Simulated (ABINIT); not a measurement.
# Excitons of LaBiS2O (P4/nmm): kernels and approximations, part 2 of 2

Aim: the absorption spectrum of LaBiS2O (P4/nmm) with electron-hole interaction, and what each part of the kernel does.

ABINIT 10.8.3; PBEsol and many-body steps on it, plane waves. Known limits of the many-body steps: not at the basis limit; exchange with frozen shells missing; f levels unsure; mesh may overstate the screening; no spin-orbit coupling; coarse k mesh; bindings not settled in the k mesh.

So far. Step 4 (Self-energy, 4×4×1 mesh, 137 bands, screening to 81.6 …): The gap on the mesh goes from 0.85 eV to 1.00 eV, a correction of +0.15 eV. Step 5 (Excitons): The lowest state lies at 0.870 eV, 0.130 eV under the direct gap.

### Step 6. Triplet (no exchange term)

Level of this step: Bethe-Salpeter equation on PBEsol with a scissors shift, plane waves, norm-conserving pseudopotentials (ABINIT).

run.abi reads:

```
acell 3*1.0 Angstrom
rprim 
  4.055497000000 0.000000000000 0.000000000000
  0.000000000000 4.055497000000 0.000000000000
  0.000000000000 0.000000000000 14.173265000000
ntypat 4
znucl 57 83 16 8
natom 10
typat 1 1 2 2 3 3 3 3 4 4
xred 
  0.500000000000 0.000000000000 0.587742000000
  0.000000000000 0.500000000000 0.412258000000
  0.000000000000 0.500000000000 0.867775000000
  0.500000000000 0.000000000000 0.132225000000
  0.500000000000 0.000000000000 0.890020000000
  0.000000000000 0.500000000000 0.109980000000
  0.000000000000 0.500000000000 0.690201000000
  0.500000000000 0.000000000000 0.309799000000
  0.000000000000 0.000000000000 0.500000000000
  0.500000000000 0.500000000000 0.500000000000
pp_dirpath "pseudos"
pseudos "La.upf, Bi.upf, S.upf, O.upf"
ecut 50
ngkpt 4 4 1
nshiftk 1
shiftk 0 0 0
kptopt 1
chksymbreak 0
istwfk *1
occopt 1
irdwfk 1
optdriver 99
bs_calctype 1
mbpt_sciss 0.149 eV
bs_loband 27
nband 50
bs_exchange_term 0
bs_coulomb_term 11
bs_coupling 0
bs_algorithm 1
bs_freq_mesh 0 5 0.05 eV
zcut 0.15 eV
ecuteps 3
ecutwfn 25
inclvkb 2
irdscr 1
indata_prefix "in"
outdata_prefix "out"
tmpdata_prefix "tmp"
```

Launch:

```console
OMP_NUM_THREADS=1 mpirun -n 4 abinit run.abi > log
```

Numbers of over 12 decimals in the logs are rounded to 6 here.

The log of the run:

```text
.Version 10.8.3 of ABINIT. v10.8.2 released Aug 2026.

 Symmetries : space group P4/n m m (#129); Bravais tP (primitive tetrag.)
[... echo of the input left out ...]
== DATASET  1 ==================================================================
-   mpi_nproc: 4, omp_nthreads: 1 (-1 if OMP is not activated)

--- !DatasetInfo
iteration_state: {dtset: 1, }
dimensions: {natom: 10, nkpt: 6, mband: 50, nsppol: 1, nspinor: 1, nspden: 1, mpw: 9453, }
cutoff_energies: {ecut:  25.0, pawecutdg:  -1.0, }
electrons: {nelect:   8.80000000E+01, charge:   0.00000000E+00, occopt:   1.00000000E+00, tsmear:   1.00000000E-02, }

 Exciton: Calculation of dielectric properties by solving the Bethe-Salpeter equation
 in frequency domain and reciprocal space on a transitions basis set.
 Based on a program developed by L. Reining, V. Olevano, F. Sottile,
 S. Albrecht, and G. Onida. Incorporated in ABINIT by M. Giantomassi.

.Using double precision arithmetic ; gwpc =  8

[... cell and pseudopotentials left out ...]
--------------------------------------------------------------------------------

 ==== K-mesh for the wavefunctions ====
 Number of points in the irreducible wedge :     6
[... list of points left out ...]
 Together with 16 symmetry operations and time-reversal symmetry
 yields    16 points in the full Brillouin Zone.

 ==== Q-mesh for the screening function ====
 Number of points in the irreducible wedge :     6
[... list of points left out ...]
 Together with 16 symmetry operations and time-reversal symmetry
 yields    16 points in the full Brillouin Zone.

 vcoul_init : cutoff-mode = AUXILIARY_FUNCTION
 q-points for optical limit:   1
     1)      0.000010    0.000020    0.000030
 setmesh: FFT mesh size selected  =    24x   24x   81
[...]
average of density, n =  0.055937
 r_s =    1.6221
 omega_plasma =   22.8143 [eV]

. Writing resonant excitonic Hamiltonian on file out_BSR; file size=   0.02 [Gb].
 Direct diagonalization of the resonant excitonic Hamiltonian, Matrix size= 1728
. Using LAPACK sequential version.
 Excitonic eigenvalues in eV up to n=   32
   0.81797   0.81827   0.82032   0.82063   0.90787   0.91024   0.91785   0.91972
   1.42273   1.42293   1.42316   1.42335   1.51439   1.51816   1.54050   1.54177
   1.54686   1.54755   1.55032   1.55046   1.58420   1.58472   1.58907   1.58915
   1.59028   1.59032   1.59762   1.59773   1.67980   1.67985   1.67990   1.67993

 First excitonic eigenvalue=    0.82 [eV]
 Last  excitonic eigenvalue=    9.51 [eV]

 GW  direct gap       1.00  0.00 [eV]
 EXC direct gap       0.82  0.00 [eV]
 EXC binding energy   0.18  0.00 [eV]

 Excitonic eigenvalues up to the GW energy gap [eV]
  1 (  0.82  0.00)
  2 (  0.82  0.00)
  3 (  0.82  0.00)
[...]
7 (  0.92  0.00)
  8 (  0.92  0.00)

 Macroscopic dielectric function:
 omega [eV] <KS_RPA_nlf>  <GW_RPA_nlf>  <BSE>
   0.0000  20.2773   0.0000  18.4655   0.0000  22.5944   0.0000
   0.0500  20.3057   0.1887  18.4850   0.1260  22.6314   0.2496
   0.1000  20.3914   0.3831  18.5440   0.2549  22.7434   0.5076
[...]
0.4000  22.3418   2.1552  19.8510   1.2951  25.3139   2.9680
   0.4500  22.9828   2.7088  20.2710   1.5712  26.1614   3.7793

 Writing KS-RPA macroscopic dielectric function without local fields to file: out_RPA_NLF_MDF
 Writing GW-RPA macroscopic dielectric function without local fields to file: out_GW_NLF_MDF
 Writing EXC Macroscopic dielectric function to file: out_EXC_MDF

== END DATASET(S) ==============================================================
================================================================================

 -outvars: echo values of variables after computation  --------
           etotal      0.0000000000E+00
            nband          50
             nkpt           6
          spgroup         129
 [... the other variables as echoed above ...]

 Calculation completed.
```

Elapsed: 4.5 min, on 4 MPI ranks of Arm Neoverse V2, shared host; peak memory 1.8 GiB; 18 min of CPU time.

The lowest triplet lies at 0.818 eV; without spin-orbit coupling triplets are dark, so no spectrum is read.

### Step 7. Beyond Tamm-Dancoff

run.abi: that of step 6 with these lines changed.

```diff
@@ -34,7 +34,7 @@
 mbpt_sciss 0.149 eV
-bs_loband 27
+bs_loband 33
 nband 50
-bs_exchange_term 0
+bs_exchange_term 1
 bs_coulomb_term 11
-bs_coupling 0
+bs_coupling 1
 bs_algorithm 1
```

The log of the run:

```text
.Version 10.8.3 of ABINIT. v10.8.2 released Aug 2026.

 Symmetries : space group P4/n m m (#129); Bravais tP (primitive tetrag.)
[... echo of the input left out ...]
== DATASET  1 ==================================================================
-   mpi_nproc: 4, omp_nthreads: 1 (-1 if OMP is not activated)

--- !DatasetInfo
iteration_state: {dtset: 1, }
dimensions: {natom: 10, nkpt: 6, mband: 50, nsppol: 1, nspinor: 1, nspden: 1, mpw: 9453, }
cutoff_energies: {ecut:  25.0, pawecutdg:  -1.0, }
electrons: {nelect:   8.80000000E+01, charge:   0.00000000E+00, occopt:   1.00000000E+00, tsmear:   1.00000000E-02, }

 Exciton: Calculation of dielectric properties by solving the Bethe-Salpeter equation
 in frequency domain and reciprocal space on a transitions basis set.
 Based on a program developed by L. Reining, V. Olevano, F. Sottile,
 S. Albrecht, and G. Onida. Incorporated in ABINIT by M. Giantomassi.

.Using double precision arithmetic ; gwpc =  8

[... cell and pseudopotentials left out ...]
--------------------------------------------------------------------------------

 ==== K-mesh for the wavefunctions ====
 Number of points in the irreducible wedge :     6
[... list of points left out ...]
 Together with 16 symmetry operations and time-reversal symmetry
 yields    16 points in the full Brillouin Zone.

 ==== Q-mesh for the screening function ====
 Number of points in the irreducible wedge :     6
[... list of points left out ...]
 Together with 16 symmetry operations and time-reversal symmetry
 yields    16 points in the full Brillouin Zone.

 vcoul_init : cutoff-mode = AUXILIARY_FUNCTION
 q-points for optical limit:   1
     1)      0.000010    0.000020    0.000030
 setmesh: FFT mesh size selected  =    24x   24x   81
[...]
q = (  0.000000  0.000000  4.262741) [r.l.u.]
 q = (  1.219728  0.000000  0.000000) [r.l.u.]
 q = (  0.000000  1.219728  0.000000) [r.l.u.]
 q = (  0.000000  0.000000  4.262741) [r.l.u.]
 Number of electrons calculated from density =   87.9949; Expected =   88.0000
 average of density, n =  0.055937
 r_s =    1.6221
 omega_plasma =   22.8143 [eV]

. Writing resonant excitonic Hamiltonian on file out_BSR; file size=   0.01 [Gb].
. Writing coupling excitonic Hamiltonian on file out_BSC; file size=   0.01 [Gb].
. Direct diagonalization of the full excitonic Hamiltonian, Matrix size= 2304
. Using LAPACK sequential version to solve FHv = ev with H positive definite.
 First excitonic eigenvalue:    0.87 [eV].
 Last  excitonic eigenvalue:    8.65 [eV].

 GW  direct gap       1.00  0.00 [eV]
 EXC direct gap       0.87  0.00 [eV]
 EXC binding energy   0.13  0.00 [eV]

 Excitonic eigenvalues up to the GW energy gap [eV]
*** (  0.87  0.00)
*** (  0.87  0.00)
*** (  0.88  0.00)
*** (  0.88  0.00)
*** (  0.93  0.00)
*** (  0.93  0.00)
*** (  0.93  0.00)

 Macroscopic dielectric function:
 omega [eV] <KS_RPA_nlf>  <GW_RPA_nlf>  <BSE>
   0.0000  20.0388   0.0000  18.2333   0.0000  19.9721  -0.0000
   0.0500  20.0671   0.1885  18.2529   0.1259  20.0022   0.2000
   0.1000  20.1527   0.3829  18.3118   0.2546  20.0933   0.4059
[...]
0.4000  22.1019   2.1542  19.6175   1.2941  22.1659   2.2578
   0.4500  22.7425   2.7076  20.0372   1.5701  22.8486   2.8246

 Writing KS-RPA macroscopic dielectric function without local fields to file: out_RPA_NLF_MDF
 Writing GW-RPA macroscopic dielectric function without local fields to file: out_GW_NLF_MDF
 Writing EXC Macroscopic dielectric function to file: out_EXC_MDF

== END DATASET(S) ==============================================================
================================================================================

 -outvars: echo values of variables after computation  --------
           etotal      0.0000000000E+00
            nband          50
             nkpt           6
          spgroup         129
 [... the other variables as echoed above ...]

 Calculation completed.
```

It took 4.3 min on 4 MPI ranks; peak memory 1.8 GiB.

Numbers from this step:

* direct gap of the transition levels: 1 eV
* transitions in the window: 1152
* lowest state: 0.87 eV
* binding of the lowest state below the direct gap: 0.13 eV
* Coulomb term of one mesh cell: 0.1050 eV

The binding is 1.2 times the screened Coulomb term of one mesh cell (0.11 eV), so it is not shown settled.

The lowest state lies at 0.870 eV, 0.130 eV under the direct gap.

### Step 8. Model screening

run.abi: that of step 7 with these lines changed.

```diff
@@ -35,8 +35,8 @@
 bs_loband 33
-nband 50
+nband 57
 bs_exchange_term 1
-bs_coulomb_term 11
-bs_coupling 1
-bs_algorithm 1
-bs_freq_mesh 0 5 0.05 eV
+bs_coulomb_term 21
+bs_coupling 0
+bs_algorithm 2
+bs_freq_mesh 0 7 0.05 eV
 zcut 0.15 eV
@@ -45,3 +45,6 @@
 inclvkb 2
-irdscr 1
+mdf_epsinf 25.11
+irdden 1
+bs_haydock_niter 300
+bs_haydock_tol -0.02 0
 indata_prefix "in"
```

The log of the run:

```text
.Version 10.8.3 of ABINIT. v10.8.2 released Aug 2026.

 Symmetries : space group P4/n m m (#129); Bravais tP (primitive tetrag.)
[... echo of the input left out ...]
== DATASET  1 ==================================================================
-   mpi_nproc: 4, omp_nthreads: 1 (-1 if OMP is not activated)

--- !DatasetInfo
iteration_state: {dtset: 1, }
dimensions: {natom: 10, nkpt: 6, mband: 57, nsppol: 1, nspinor: 1, nspden: 1, mpw: 9453, }
cutoff_energies: {ecut:  25.0, pawecutdg:  -1.0, }
[...]
0.0500  20.4977   0.1888  18.6714   0.1261  19.9255   0.1691
   0.1000  20.5834   0.3834  18.7304   0.2551  20.0033   0.3427
[...]
0.4000  22.5350   2.1561  20.0384   1.2960  21.7585   1.8366
   0.4500  23.1763   2.7099  20.4588   1.5721  22.3321   2.2686

== END DATASET(S) ==============================================================
================================================================================

 -outvars: echo values of variables after computation  --------
           etotal      0.0000000000E+00
            nband          57
             nkpt           6
          spgroup         129
 [... the other variables as echoed above ...]

 Calculation completed.
```

Run time: 7.7 min. Hardware: 4 MPI ranks; peak memory 1.8 GiB.

Numbers from this step:

```
direct gap of the transition levels : 1 eV
transitions in the window           : 2496
Coulomb term of one mesh cell       : 0.1050 eV
```

The ε₂ has structure finer than the step of the table below, so its rows give means over 0.25 eV, whole bins alone (the curve runs from 0 to 6.95 eV). Peaks (eV: height): BSE 0.900: 23.1, 1.500: 29.1, 2.200: 18.9, 4.200: 7.58; no electron-hole interaction 1.000: 21.3, 1.650: 28.4, 2.300: 20.6, 3.950: 10.3; Kohn-Sham, no shift 0.850: 21.2, 1.500: 28.4, 2.150: 20.6, 3.800: 10.3.

Mean over the three Cartesian directions of q; broadening 0.15 eV; transition window only. Limits: finite bands, cutoff and mesh; exchange with frozen shells missing; f levels unsure; no spin-orbit coupling; coarse k mesh; exciton not shown settled in the k mesh. The ε₂ by photon energy; means over each step:

```
photon energy (eV)    BSE  no electron-hole interaction  Kohn-Sham, no shift
              0.25  0.983                         0.713                 1.12
              0.50   3.04                          2.02                 3.79
              0.75   11.7                          6.75                 14.5
              1.00   18.3                          17.8                 13.6
              1.25   12.3                          10.5                 12.7
              1.50   24.7                          19.0                 24.3
              1.75   14.2                          20.0                 12.7
              2.00   14.5                          12.2                 15.2
              2.25   15.9                          17.9                 16.7
              2.50   10.1                          13.7                 12.0
              2.75   8.73                          11.7                 10.7
              3.00   5.26                          8.96                 6.20
              3.25   3.66                          5.50                 5.56
              3.50   4.05                          5.94                 6.87
              3.75   4.73                          7.94                 9.55
              4.00   5.96                          9.61                 8.01
              4.25   7.12                          6.92                 6.43
              4.50   6.67                          6.70                 6.85
              4.75   6.30                          6.53                 5.88
              5.00   5.55                          5.59                 5.09
              5.25   5.02                          4.63                 4.36
              5.50   4.82                          4.39                 3.95
              5.75   4.08                          3.32                 2.52
              6.00   3.63                          2.15                 1.77
              6.25   2.74                          1.60                 1.37
              6.50   2.02                          1.24                 1.07
              6.75   1.24                         0.921                0.659
```

### Step 9. The runs together

Times are wall times on 4 MPI ranks of Arm Neoverse V2, shared host, good to a factor of about two.

| run | mesh | transitions | broadening (eV) | direct gap (eV) | lowest state (eV) | binding (eV) | mesh cell's term (eV) | tallest peak (eV) | height | time |
| --- | --- | --- | --- | --- | --- | --- | --- | --- | --- | --- |
| excitons | 4×4×1 | 2496 | 0.15 | 1.000 | 0.870 | 0.130 | 0.105 | 1.45 | 29.4 | 8.5 min |
| triplet (no exchange term) | 4×4×1 | 1728 | 0.15 | 1.000 | 0.818 | 0.182 | 0.105 | - | - | 4.5 min |
| beyond Tamm-Dancoff | 4×4×1 | 1152 | 0.15 | 1.000 | 0.870 | 0.130 | 0.105 | 1.45 | 28.8 | 4.3 min |
| model screening | 4×4×1 | 2496 | 0.15 | 1.000 | - | - | 0.105 | 1.50 | 29.1 | 7.7 min |

### Step 10. What came out

| Quantity | Value |
| --- | --- |
| excitons | lowest state 0.870 eV (not settled in the k mesh) |
| triplet (no exchange term) | lowest state 0.818 eV (not settled in the k mesh) |
| beyond Tamm-Dancoff | lowest state 0.870 eV (not settled in the k mesh) |
| model screening | tallest peak 1.5 eV |

What this shows: On the 4×4×1 mesh the lowest exciton lies at 0.870 eV, 0.130 eV below the direct gap; one cell of the mesh carries a screened Coulomb term of 0.11 eV by a cubic estimate, rough for this lattice, so this binding is not shown settled. That state is dark or weak; the first strong one lies at 0.877 eV. Bindings below are those of the lowest state. Triplet (no exchange term), against «excitons (4×4×1)»: the lowest state moves by −0.052 eV (keys changed: bs_loband, nband, bs_exchange_term and bs_freq_mesh). Triplets are dark. Beyond Tamm-Dancoff, against «excitons (4×4×1)»: the lowest state stays within 0.01 eV (keys changed: nband, bs_coupling and bs_freq_mesh). Model screening, against «excitons (4×4×1)»: the tallest peak goes from 1.45 eV to 1.50 eV (keys changed: bs_coulomb_term, bs_algorithm, irdscr, mdf_epsinf, irdden, bs_haydock_niter and bs_haydock_tol). For «beyond Tamm-Dancoff» the program prints the energy to 0.01 eV alone, so further digits and smaller shifts mean nothing. A rigid shift treats all transitions alike. In the G0W0 table the openings from the upper filled bands to the empty bands at the same k run from +0.15 to +1.89 eV (median +0.50), where the shift is +0.15 eV, so peaks stand off by such differences. Lines within a few meV of each other can be one level split by numerical noise, or distinct levels. Screening is static and electronic alone, and only transitions inside the band window count. The 4×4×1 mesh is coarse for this cell, which bears on the long-range parts of exchange and screening. Where an edge is built on 6p states of lead, bismuth or thallium, scalar-relativistic gaps usually stand too wide, by a few tenths to over one eV. The norm-conserving file of at least one element keeps a d shell over frozen s and p shells of the same row. Exchange with those shells is missing from the self-energy, an error of 0.3 to 0.9 eV in cases checked, whose sign depends on which edge lies on those atoms. Empty 4f levels lie among the conduction bands. Their place in the start is unsure; it enters the screening, and the edge itself where they lie low. The many-body steps are scalar-relativistic: spin-orbit coupling is not in them.

[Paths, hosts, dates, memory and timing lines, banners, echoed tables and standing remarks are left out of the program output.]

[Logs are printed without paths, hosts, clocks, repeated set-up lines and the standing remarks that a program may print on its own settings, such as how far it seeks lower states.]

[Runs of the session that timed out or met a known fault of the program may be left out.]

[Hosts, paths, dates, database ids (printed as entryN), source tags and the programs' standing remarks are cut or masked in the printed files.]

[G0W0 gaps are taken among the corrected bands and points alone; a level outside them can change the order at an edge.]

[Where the unnamed code stands beside ABINIT at settings called matched, ABINIT's density can come from a denser mesh and the files from another edition; pairs whose starting gaps differed by over 0.03 eV were left out, so agreement reads better than it is.]
